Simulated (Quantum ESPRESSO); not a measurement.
# Near-edge structure at the N K edge of Sr3SbN (Pm-3m), part 2 of 4

What does one-electron theory with a core hole give for the N K edge of Sr3SbN (Pm-3m)?

Quantum ESPRESSO 7.5; X-ray absorption near-edge structure, plane-wave PAW LDA, one-electron final states by a Lanczos continued fraction.

So far. Step 2 (Ground state of the crystal): The mesh shows no gap, so the system is treated as a metal and the core electron is put at the Fermi level (neutral cell). Step 3 (Spectrum without a core hole, N atom 5): Main maxima below 24 eV (height): 2.8 eV (1.32), 4.3 eV (1.25), 7.4 eV (2.53), 9.8 eV (1.89), 15.5 eV (0.86) and 21.4 eV (1.35). A K edge sees empty p states on the absorber.

## Step 6: The atom with a core hole

Level of this step: all-electron atom with a core hole and its PAW potential, LDA, scalar-relativistic (Quantum ESPRESSO).

The final state has one core electron fewer, so a PAW data set is made for an atom with that hole.

Input file N.lda-n-kjpaw-1sch.ld1.in:

```
&input
   title='N', zed=7., rel=1, iswitch=3, dft='PZ',
   config='1s1 2s2 2p4'
/
&inputp
   file_pseudopw='N.lda-n-kjpaw-1sch.UPF', author='',
   lpaw=.true.,
   pseudotype=3,
   lloc=-1,
   rcloc=1.2,
   which_augfun='PSQ',
   rmatch_augfun_nc=.true.,
   nlcc=.true.,
   new_core_ps=.true.,
   rcore=0.7,
   tm=.true.,
   zval=6,
   lgipaw_reconstruction=.true., use_paw_as_gipaw=.true.
/
4
2S  1  0  2.00  0.00  1.00  1.30  0.0
2S  1  0  0.00  2.00  1.00  1.30  0.0
2P  2  1  4.00  0.00  0.90  1.35  0.0
2P  2  1  0.00  0.05  0.90  1.35  0.0
```

Launch:

```sh
$ ld1.x < N.lda-n-kjpaw-1sch.ld1.in > N.lda-n-kjpaw-1sch.ld1.out
```

Log:

```text
     [... banner and references ...]
PAW data will be used for GIPAW calculation
     --------------------------- All-electron run ----------------------------

     N
     scalar relativistic calculation

     atomic number is  7.00
     dft =PZ   lsd =0 sic =0 latt =0  beta=0.20 tr2=1.0E-14
     Exchange-correlation= PZ
                           (   1   1   0   0   0   0   0)
     mesh =1085 r(mesh) =  99.89202 a.u. xmin = -7.00 dx = 0.01250
     1 Ry =  13.60569312 eV, c = 137.03599908

     n l     nl                  e(Ry)          e(Ha)          e(eV)
     1 0     1S 1( 1.00)       -31.8956       -15.9478      -433.9621
     2 0     2S 1( 2.00)        -1.5336        -0.7668       -20.8657
     2 1     2P 1( 4.00)        -0.7138        -0.3569        -9.7113

     final scf error:  8.4E-15 reached in  29 iterations

     Etot =     -78.736597 Ry,     -39.368299 Ha,   -1071.265979 eV

     Ekin =      78.255213 Ry,      39.127607 Ha,    1064.716416 eV
     Encl =    -191.187980 Ry,     -95.593990 Ha,   -2601.244983 eV
     Eh   =      44.001144 Ry,      22.000572 Ha,     598.666061 eV
     Exc  =      -9.804974 Ry,      -4.902487 Ha,    -133.403472 eV

     normalization and overlap integrals

     s(1S/1S) =  1.000000  <r> =   0.2216  <r2> =    0.0661  r(max) =   0.1447
     s(1S/2S) = -0.000183
     s(2S/2S) =  1.000000  <r> =   1.2273  <r2> =    1.8348  r(max) =   0.9315
     s(2P/2P) =  1.000000  <r> =   1.2535  <r2> =    2.0803  r(max) =   0.8119

     ------------------------ End of All-electron run ------------------------

     --------------------- Generating PAW atomic setup --------------------

      Generating local potential from pseudized AE potential:
      Matching radius rcloc =   1.2000

[...]
(   1   1   0   0   0   0   0)
     mesh =1085 r(mesh) =  99.89202 a.u. xmin = -7.00 dx = 0.01250
     1 Ry =  13.60569312 eV, c = 137.03599908

     n l     nl                  e(Ry)          e(Ha)          e(eV)
[...]
final scf error:  8.4E-15 reached in  29 iterations

     Etot =     -78.736597 Ry,     -39.368299 Ha,   -1071.265979 eV

     Ekin =      78.255213 Ry,      39.127607 Ha,    1064.716416 eV
     Encl =    -191.187980 Ry,     -95.593990 Ha,   -2601.244983 eV
     Eh   =      44.001144 Ry,      22.000572 Ha,     598.666061 eV
     Exc  =      -9.804974 Ry,      -4.902487 Ha,    -133.403472 eV

     normalization and overlap integrals

     s(1S/1S) =  1.000000  <r> =   0.2216  <r2> =    0.0661  r(max) =   0.1447
     s(1S/2S) = -0.000183
     s(2S/2S) =  1.000000  <r> =   1.2273  <r2> =    1.8348  r(max) =   0.9315
     s(2P/2P) =  1.000000  <r> =   1.2535  <r2> =    2.0803  r(max) =   0.8119

     ------------------------ End of All-electron run ------------------------

     ---------------------- Testing the pseudopotential ----------------------

     N
     scalar relativistic calculation

     atomic number is  7.00   valence charge is  6.00
     dft = SLA  PZ   NOGX NOGC   lsd =0 sic =0 latt =0  beta=0.20 tr2=1.0E-14
     mesh =1085 r(mesh) =  99.89202 xmin = -7.00 dx = 0.01250

     n l     nl             e AE (Ry)        e PS (Ry)    De AE-PS (Ry)
     1 0     2S   1( 2.00)       -1.53360       -1.53361        0.00001
     2 1     2P   1( 4.00)       -0.71377       -0.71377        0.00001

     eps = 2.1E-17  iter =  4

     Etot =     -78.736597 Ry,     -39.368299 Ha,   -1071.265979 eV
     Etotps =   -33.992339 Ry,     -16.996170 Ha,    -462.489336 eV

     Ekin =      31.584090 Ry,      15.792045 Ha,     429.723436 eV
     Encl =     -82.557208 Ry,     -41.278604 Ha,   -1123.248041 eV
     Ehrt =      26.785749 Ry,      13.392875 Ha,     364.438688 eV
     Ecxc =      -9.804970 Ry,      -4.902485 Ha,    -133.403420 eV
     (Ecc =      -0.141364 Ry,      -0.070682 Ha,      -1.923351 eV)

     ---------------------- End of pseudopotential test ----------------------
```

The job ended after 0.72 s (1 MPI rank of AMD EPYC 9R45, shared host; peak memory 0.12 GiB).

Removing the core electron and adding it to the valence shell costs the free atom 399.6 eV.

## Step 7: Supercell with XCH, N atom 5

The holes are 7.3 Å apart. The excited electron is kept in the cell, where it fills the lowest empty states and screens the hole.

Input file scf.in:

```
&control
   calculation='scf', prefix='x', pseudo_dir='../pp', outdir='tmp', tprnfor=.true.
/
&system
   ibrav=0, nat=10, ntyp=4, nbnd=50
   ecutwfc=46, ecutrho=370
   occupations='smearing', smearing='mv', degauss=0.015
/
&electrons
   conv_thr=1.0e-07, electron_maxstep=120
   mixing_beta=0.5
/
ATOMIC_SPECIES
Sb 1.0 Sb.lda-n-kjpaw.UPF
Sr 1.0 Sr.lda-spn-kjpaw.UPF
N0 1.0 N.lda-n-kjpaw-1sch.UPF
N 1.0 N.lda-n-kjpaw.UPF
CELL_PARAMETERS angstrom
  5.19496514 0.00000000 5.19496514
  0.00000000 5.19496514 5.19496514
  0.00000000 -5.19496514 5.19496514
ATOMIC_POSITIONS crystal
Sb   0.00000000 0.00000000 0.00000000
Sb   0.00000000 0.50000000 0.50000000
Sr   0.50000000 0.00000000 0.00000000
Sr   0.50000000 0.50000000 0.50000000
Sr   0.50000000 0.00000000 0.50000000
Sr   0.50000000 0.50000000 0.00000000
Sr   0.00000000 0.50000000 0.00000000
Sr   0.00000000 0.00000000 0.50000000
N0   0.50000000 0.25000000 0.75000000
N    0.50000000 0.75000000 0.25000000
K_POINTS automatic
5 5 5 0 0 0
```

Launch:

```sh
$ OMP_NUM_THREADS=1 mpirun --oversubscribe --bind-to none -np 4 pw.x -nk 4 -in scf.in > scf.out
```

Log:

```text
     [... banner and references ...]
[banner, memory and clock lines left out]
using ibrav=0 with symmetry is DISCOURAGED, use correct ibrav instead

     G-vector sticks info

     bravais-lattice index     =            0
     lattice parameter (alat)  =      13.8834  a.u.
     unit-cell volume          =    1892.2326 (a.u.)^3
     number of atoms/cell      =           10
     number of atomic types    =            4
     number of electrons       =        81.00
     number of Kohn-Sham states=           50
     kinetic-energy cutoff     =      46.0000  Ry
     charge density cutoff     =     370.0000  Ry
     scf convergence threshold =      1.0E-07
     mixing beta               =       0.5000
     number of iterations used =            8  plain     mixing
     Exchange-correlation= SLA  PZ   NOGX NOGC
                           (   1   1   0   0   0   0   0)

     celldm(1)=  13.883421  celldm(2)=   0.000000  celldm(3)=   0.000000
     celldm(4)=   0.000000  celldm(5)=   0.000000  celldm(6)=   0.000000

     crystal axes: (cart. coord. in units of alat)
               a(1) = (   0.707107   0.000000   0.707107 )
               a(2) = (   0.000000   0.707107   0.707107 )
               a(3) = (   0.000000  -0.707107   0.707107 )

     reciprocal axes: (cart. coord. in units 2 pi/alat)
               b(1) = (  1.414214  0.000000 -0.000000 )
               b(2) = ( -0.707107  0.707107  0.707107 )
               b(3) = ( -0.707107 -0.707107  0.707107 )

     PseudoPot. #1 for Sb:     Pseudo is Projector augmented-wave + core cor, Zval =  5.0

     PseudoPot. #2 for Sr:     Pseudo is Projector augmented-wave + core cor, Zval = 10.0

[...]
Davidson diagonalization with overlap
     ethr =  4.46E-10,  avg # of iterations =  5.1

     End of self-consistent calculation

          k = 0.0000 0.0000 0.0000 (  9841 PWs)   bands (ev):

   -27.5193 -27.4461 -27.4461 -27.4461 -27.4115 -27.4115 -10.5268  -9.8812
    -9.8812  -9.8812  -9.8610  -9.8610  -9.8610  -9.5379  -9.5379  -9.5379
    -9.3497  -9.3497  -9.3497  -9.2696  -9.2696  -9.2696  -9.1939  -9.1939
    -6.5061  -3.4587  -1.0254  -0.7117   3.5737   3.5737   3.5737   6.1298
     6.1298   6.1298   6.1839   6.1839   6.1839   7.0551   7.0551   7.0551
     7.8368   7.8368   8.3724   8.7517   8.7517   8.7517   9.1425   9.1425
     9.1425  10.7759

     [... bands of 9 further k-points ...]

     the Fermi energy is     8.7556 ev

!    total energy              =   -2252.85173967 Ry
     total all-electron energy =    -64204.156508 Ry
     estimated scf accuracy    <       0.00000005 Ry
     smearing contrib. (-TS)   =      -0.00055085 Ry
     internal energy E=F+TS    =   -2252.85118883 Ry

     The total energy is F=E-TS. E is the sum of the following terms:
     one-electron contribution =    -123.95830003 Ry
     hartree contribution      =      96.78911705 Ry
     xc contribution           =    -147.38784349 Ry
     ewald contribution        =    -327.67857552 Ry
     one-center paw contrib.   =   -1750.61558683 Ry

     convergence has been achieved in  16 iterations

     Forces acting on atoms (cartesian axes, Ry/au):

     atom    1 type  1   force =    -0.00000000   -0.00000000   -0.00000000
     atom    2 type  1   force =     0.00000000    0.00000000   -0.00000000
     atom    3 type  2   force =    -0.00000000   -0.01132276    0.00000000
[...]
atom    9 type  3   force =     0.00000000   -0.00000000    0.00000000
     atom   10 type  4   force =    -0.00000000    0.00000000   -0.00000000

     Total force =     0.027735     Total SCF correction =     0.000151

     XML data file, charge density, pseudopotentials, collected wavefunctions
```

Run time: 31 s. Hardware: 4 MPI ranks; peak memory 0.42 GiB.

Energy with the hole: -873542.051 eV, cores included.

## Step 8: Spectrum with XCH, N atom 5

The Lanczos recursion gives the spectrum without computing empty bands; each polarisation needs a run of its own on the full k mesh. xe0 is set between filled and empty states, and states below it are cut, here at the Fermi level, which holds the excited electron. The file of filecore holds the core orbital, taken from the hole-free data set.

Input file xspectra.in:

```
&input_xspectra
   calculation='xanes_dipole', edge='K'
   prefix='x', outdir='tmp', xiabs=3, xe0=8.7556
   xonly_plot=.false., x_save_file='xanes.sav'
   xniter=3000, xcheck_conv=20, xerror=0.005
   xcoordcrys=.false., xepsilon(1)=1, xepsilon(2)=0, xepsilon(3)=0
/
&plot
   xnepoint=413, xemin=-10, xemax=45, terminator=.true., cut_occ_states=.true.
   xgamma=0.4
/
&pseudos
   filecore='../N.wfc'
/
&cut_occ
   cut_desmooth=0.1, cut_stepl=0.05, cut_stepu=0.05, cut_ierror=1e-5
/
6 6 6 0 0 0
```

Launch:

```sh
$ OMP_NUM_THREADS=1 mpirun --oversubscribe --bind-to none -np 4 xspectra.x -nk 4 -in xspectra.in > xspectra.out
```

Log:

```text
     [... banner and references ...]
Reading input_file

     calculation: xanes_dipole

     xepsilon  [cartesian coordinates]:   1.000000   0.000000   0.000000

     xonly_plot: FALSE
        => complete calculation: Lanczos + spectrum plot

     filecore (core-wavefunction file): ../N.wfc

     main plot parameters:
        cut_occ_states: TRUE
        gamma_mode:  constant
        -> using xgamma [eV]:  0.40
        xemin [eV]: -10.00
        xemax [eV]:  45.00
        xnepoint:  413
        xe0 [eV]:   8.755600 (energy zero read in input file)

     WARNING: variable ef_r is obsolete

                      Reading SCF save directory: x.save

     tmp/x.save/

     Exchange-correlation= PZ
                           (   1   1   0   0   0   0   0)

     G-vector sticks info

                           Getting the Fermi energy

     From SCF save directory:
        ehomo [eV]:    9.0677 (highest occupied level)
        elumo [eV]:    9.1425 (lowest occupied level)
        ef    [eV]:    9.0677

     -> ef (in eV) will be written in x_save_file

                           Energy zero of the spectrum

     -> ef will NOT be used as energy zero of the spectrum
       (because xe0 read in input file)

     G-vector sticks info

     bravais-lattice index     =            0
     lattice parameter (alat)  =      13.8834  a.u.
     unit-cell volume          =    1892.2326 (a.u.)^3
     number of atoms/cell      =           10
     number of atomic types    =            4
     number of electrons       =        81.00
     number of Kohn-Sham states=           50
     kinetic-energy cutoff     =      46.0000  Ry
     charge density cutoff     =     370.0000  Ry
     Exchange-correlation= PZ
                           (   1   1   0   0   0   0   0)

     celldm(1)=  13.883421  celldm(2)=   0.000000  celldm(3)=   0.000000
     celldm(4)=   0.000000  celldm(5)=   0.000000  celldm(6)=   0.000000

     crystal axes: (cart. coord. in units of alat)
               a(1) = (   0.707107   0.000000   0.707107 )
               a(2) = (   0.000000   0.707107   0.707107 )
               a(3) = (   0.000000  -0.707107   0.707107 )

     reciprocal axes: (cart. coord. in units 2 pi/alat)
               b(1) = (  1.414214  0.000000 -0.000000 )
               b(2) = ( -0.707107  0.707107  0.707107 )
               b(3) = ( -0.707107 -0.707107  0.707107 )

     PseudoPot. #1 for Sb:     Pseudo is Projector augmented-wave + core cor, Zval =  5.0

     PseudoPot. #2 for Sr:     Pseudo is Projector augmented-wave + core cor, Zval = 10.0

     ../pp/N.lda-n-kjpaw-1sch.UPF
     Pseudo is Projector augmented-wave + core cor, Zval =  6.0
     Shape of augmentation charge: PSQ
     Using radial grid of 1085 points,  4 beta functions with:
                l(1) =   0
                l(2) =   0
                l(3) =   1
                l(4) =   1
     Q(r) pseudized with 0 coefficients

     ../pp/N.lda-n-kjpaw.UPF
     Pseudo is Projector augmented-wave + core cor, Zval =  5.0
     Shape of augmentation charge: PSQ
     Using radial grid of 1085 points,  4 beta functions with:
                l(1) =   0
                l(2) =   0
                l(3) =   1
                l(4) =   1
     Q(r) pseudized with 0 coefficients

     atomic species   valence    mass     pseudopotential
     Sb                5.00     1.00000     Sb( 1.00)
     Sr               10.00     1.00000     Sr( 1.00)
     N0                6.00     1.00000     N ( 1.00)
     N                 5.00     1.00000     N ( 1.00)

     48 Sym. Ops., with inversion, found

   Cartesian axes

     site n.     atom                  positions (alat units)
         1        Sb     tau(   1) = (   0.0000000   0.0000000   0.0000000  )
         2        Sb     tau(   2) = (   0.0000000   0.0000000   0.7071068  )
         3        Sr     tau(   3) = (   0.3535534   0.0000000   0.3535534  )
         4        Sr     tau(   4) = (   0.3535534   0.0000000   1.0606602  )
         5        Sr     tau(   5) = (   0.3535534  -0.3535534   0.7071068  )
         6        Sr     tau(   6) = (   0.3535534   0.3535534   0.7071068  )
         7        Sr     tau(   7) = (   0.0000000   0.3535534   0.3535534  )
         8        Sr     tau(   8) = (   0.0000000  -0.3535534   0.3535534  )
         9        N0     tau(   9) = (   0.3535534  -0.3535534   1.0606602  )
        10        N      tau(  10) = (   0.3535534   0.3535534   1.0606602  )

     number of k points=   216  Marzari-Vanderbilt smearing, width (Ry)=  0.0150

     Number of k-points >= 100: set verbosity='high' to print them.

     Dense  grid:   227817 G-vectors     FFT dimensions: (  90,  90,  90)

     Smooth grid:    79663 G-vectors     FFT dimensions: (  60,  60,  60)

     The potential is recalculated from file :
     tmp/x.save/charge-density

     Starting wfcs are   64 atomic wfcs
     Checking if some PAW data can be deallocated...

               Reading core wavefunction file for the absorbing atom

     ../N.wfc successfully read

                              Attributing the PAW radii
                     for the absorbing atom [units: Bohr radius]

        PAW proj 1: r_paw(l= 0)= 1.95  (1.5*r_cut)
        PAW proj 2: r_paw(l= 0)= 1.95  (1.5*r_cut)
        PAW proj 3: r_paw(l= 1)= 2.03  (1.5*r_cut)
        PAW proj 4: r_paw(l= 1)= 2.03  (1.5*r_cut)

        NB: The calculation will not necessary use all these r_paw values.
            - For a edge in the electric-dipole approximation,
              only the r_paw(l=1) values are used.
            - For a K edge in the electric-quadrupole approximation,
              only the r_paw(l=2) values are used.

            - For a L2 or L3 edge in the electric-quadrupole approximation,

              all projectors (s, p and d) are used.

                          Starting XANES calculation
                     in the electric dipole approximation

     Method of calculation based on the Lanczos recursion algorithm
        - STEP 1: Construction of a kpoint-dependent Lanczos basis,
          in which the Hamiltonian is tridiagonal (each 'iter'
          corresponds to the calculation of one more Lanczos vector)
        - STEP 2: Calculation of the cross-section as a continued fraction
          averaged over the k-points.

     ... Begin STEP 1 ...

        Radial transition matrix element(s) used in the calculation of the
        initial vector of the Lanczos basis (|tilde{phi}_abs> normalized)
        | For PAW proj. (l=1) #1: radial matrix element =   0.185967535
        | For PAW proj. (l=1) #2: radial matrix element =   0.225510362

NB: the    54 k-point are not all listed below because npool=  4
        |-------------------------------------------------------------
        ! k-point #     1:  ( 0.0000,  0.0000,  0.0000),  0.0093,   1
        |-------------------------------------------------------------
 okvan= T
        |   Norm of the initial Lanczos vector: 0.14955483E+00
        |   Estimated error at iter     20:   1.00695742
        |   Estimated error at iter     40:   0.31188462
        |   Estimated error at iter     60:   0.38711839
        |   Estimated error at iter     80:   0.22393088
        |   Estimated error at iter    100:   0.11654154
[...]
!   => CONVERGED at iter    200 with error=  0.00070403
        |-------------------------------------------------------------
        ! k-point #     2:  (-0.1179, -0.1179,  0.1179),  0.0093,   1
        |-------------------------------------------------------------
 okvan= T
        |   Norm of the initial Lanczos vector: 0.14955480E+00
[...]
!   => CONVERGED at iter    440 with error=  0.00318469
        |-------------------------------------------------------------
     [... 51 further k-points ...]
        ! k-point #    54:  (-0.5893, -0.3536,  0.8250),  0.0093,   1
        |-------------------------------------------------------------
 okvan= T
        |   Norm of the initial Lanczos vector: 0.14955475E+00
[...]
|   Estimated error at iter    360:   0.00827289
        |   Estimated error at iter    380:   0.00615281
        |   Estimated error at iter    400:   0.00684322
        !   => CONVERGED at iter    420 with error=  0.00448622

     Results of STEP 1 successfully written in x_save_file
     x_save_file name:
     ->  xanes.sav
     x_save_file version:  2

     ... End STEP 1 ...

     ... Begin STEP 2 ...

     The spectrum is calculated using the following parameters:
        xe0 [eV]:    8.7556
        the occupied states are elimintate from the spectrum
        xemin [eV]: -10.00
        xemax [eV]:  45.00
        xnepoint:  413
        constant broadening parameter [eV]:    0.400
        Core level energy [eV]:  -409.9
         (from electron binding energy of neutral atoms in X-ray data booklet)

     Cross-section successfully written in xanes.dat

     ... End STEP 2 ...

                                END JOB XSpectra
```

The job ended after 2.5 min (4 MPI ranks; peak memory 0.32 GiB).

The N K spectrum, N atom 5, excited-electron core hole (neutral cell) (energy from the energy zero of the input (xe0, at the border of filled and empty states); intensity scaled to a mean of 1 over the first 20 eV; the points at xe0, where the cut of filled states can leave a spike, are interpolated):

| E (eV) | intensity |
| --- | --- |
| -2.0 | 0.07 |
| -1.5 | 0.09 |
| -1.0 | 0.12 |
| -0.5 | 0.20 |
| 0.0 | 0.46 |
| 0.5 | 0.90 |
| 1.0 | 1.30 |
| 1.5 | 1.27 |
| 2.0 | 1.03 |
| 2.5 | 1.11 |
| 3.0 | 1.08 |
| 3.5 | 0.97 |
| 4.0 | 1.08 |
| 4.5 | 1.31 |
| 5.0 | 1.93 |
| 5.5 | 2.33 |
| 6.0 | 2.16 |
| 6.5 | 1.59 |
| 7.0 | 1.43 |
| 7.5 | 1.15 |
| 8.0 | 1.38 |
| 8.5 | 1.36 |
| 9.0 | 0.89 |
| 9.5 | 0.68 |
| 10.0 | 0.65 |
| 10.5 | 0.69 |
| 11.0 | 0.62 |
| 11.5 | 0.58 |
| 12.0 | 0.58 |
| 12.5 | 0.62 |
| 13.0 | 0.61 |
| 13.5 | 0.70 |
| 14.0 | 0.76 |
| 14.5 | 0.78 |
| 15.0 | 0.72 |
| 15.5 | 0.75 |
| 16.0 | 0.62 |
| 16.5 | 0.60 |
| 17.0 | 0.65 |
| 17.5 | 0.73 |
| 18.0 | 0.71 |
| 18.5 | 0.77 |
| 19.0 | 0.91 |
| 19.5 | 1.18 |
| 20.0 | 1.22 |
| 20.5 | 0.79 |
| 21.0 | 0.66 |
| 21.5 | 0.70 |
| 22.0 | 0.79 |
| 22.5 | 0.85 |
| 23.0 | 0.95 |
| 23.5 | 0.88 |
| 24.0 | 0.74 |
| 24.5 | 0.68 |
| 25.0 | 0.70 |
| 25.5 | 0.68 |
| 26.0 | 0.54 |
| 26.5 | 0.47 |
| 27.0 | 0.44 |
| 27.5 | 0.46 |
| 28.0 | 0.45 |
| 28.5 | 0.48 |
| 29.0 | 0.58 |
| 29.5 | 0.54 |
| 30.0 | 0.48 |
| 30.5 | 0.53 |
| 31.0 | 0.56 |
| 31.5 | 0.62 |
| 32.0 | 0.73 |

Main maxima below 24 eV (height): 1.1 eV (1.31), 2.7 eV (1.18), 5.5 eV (2.33), 8.3 eV (1.47), 19.8 eV (1.31) and 23.1 eV (0.96). 

The total-energy difference is 399.07 eV. One term is added: -7.76 eV, since the hole is spin-paired here and a spin-polarised one costs that much less in the free atom (computed apart). The photon energy is then 391.31 eV. The functional leaves an error in such absolute values: in the free atom LDA prices this hole 3.5 eV below PBE (computed apart), and PBE is itself good to a few eV.

(Part 2 of 4 ends here.)

[Banner, clock and machine lines of the logs are left out without a mark of their own.]

[Logs are printed without paths, hosts, clocks, repeated set-up lines and the standing remarks that a program may print on its own settings, such as how far it seeks lower states.]

[Hosts, paths, dates, database ids (printed as entryN), source tags and the programs' standing remarks are cut or masked in the printed files.]

[Lists of maxima count a maximum above −3 eV only where it reaches 4 % of the highest in the window and stands out from its surroundings by 2 % of it (1.5 % where it reaches 55 %); shoulders and weaker maxima are passed over, and of the rest the first, up to two pre-edge ones and the few strongest are named.]
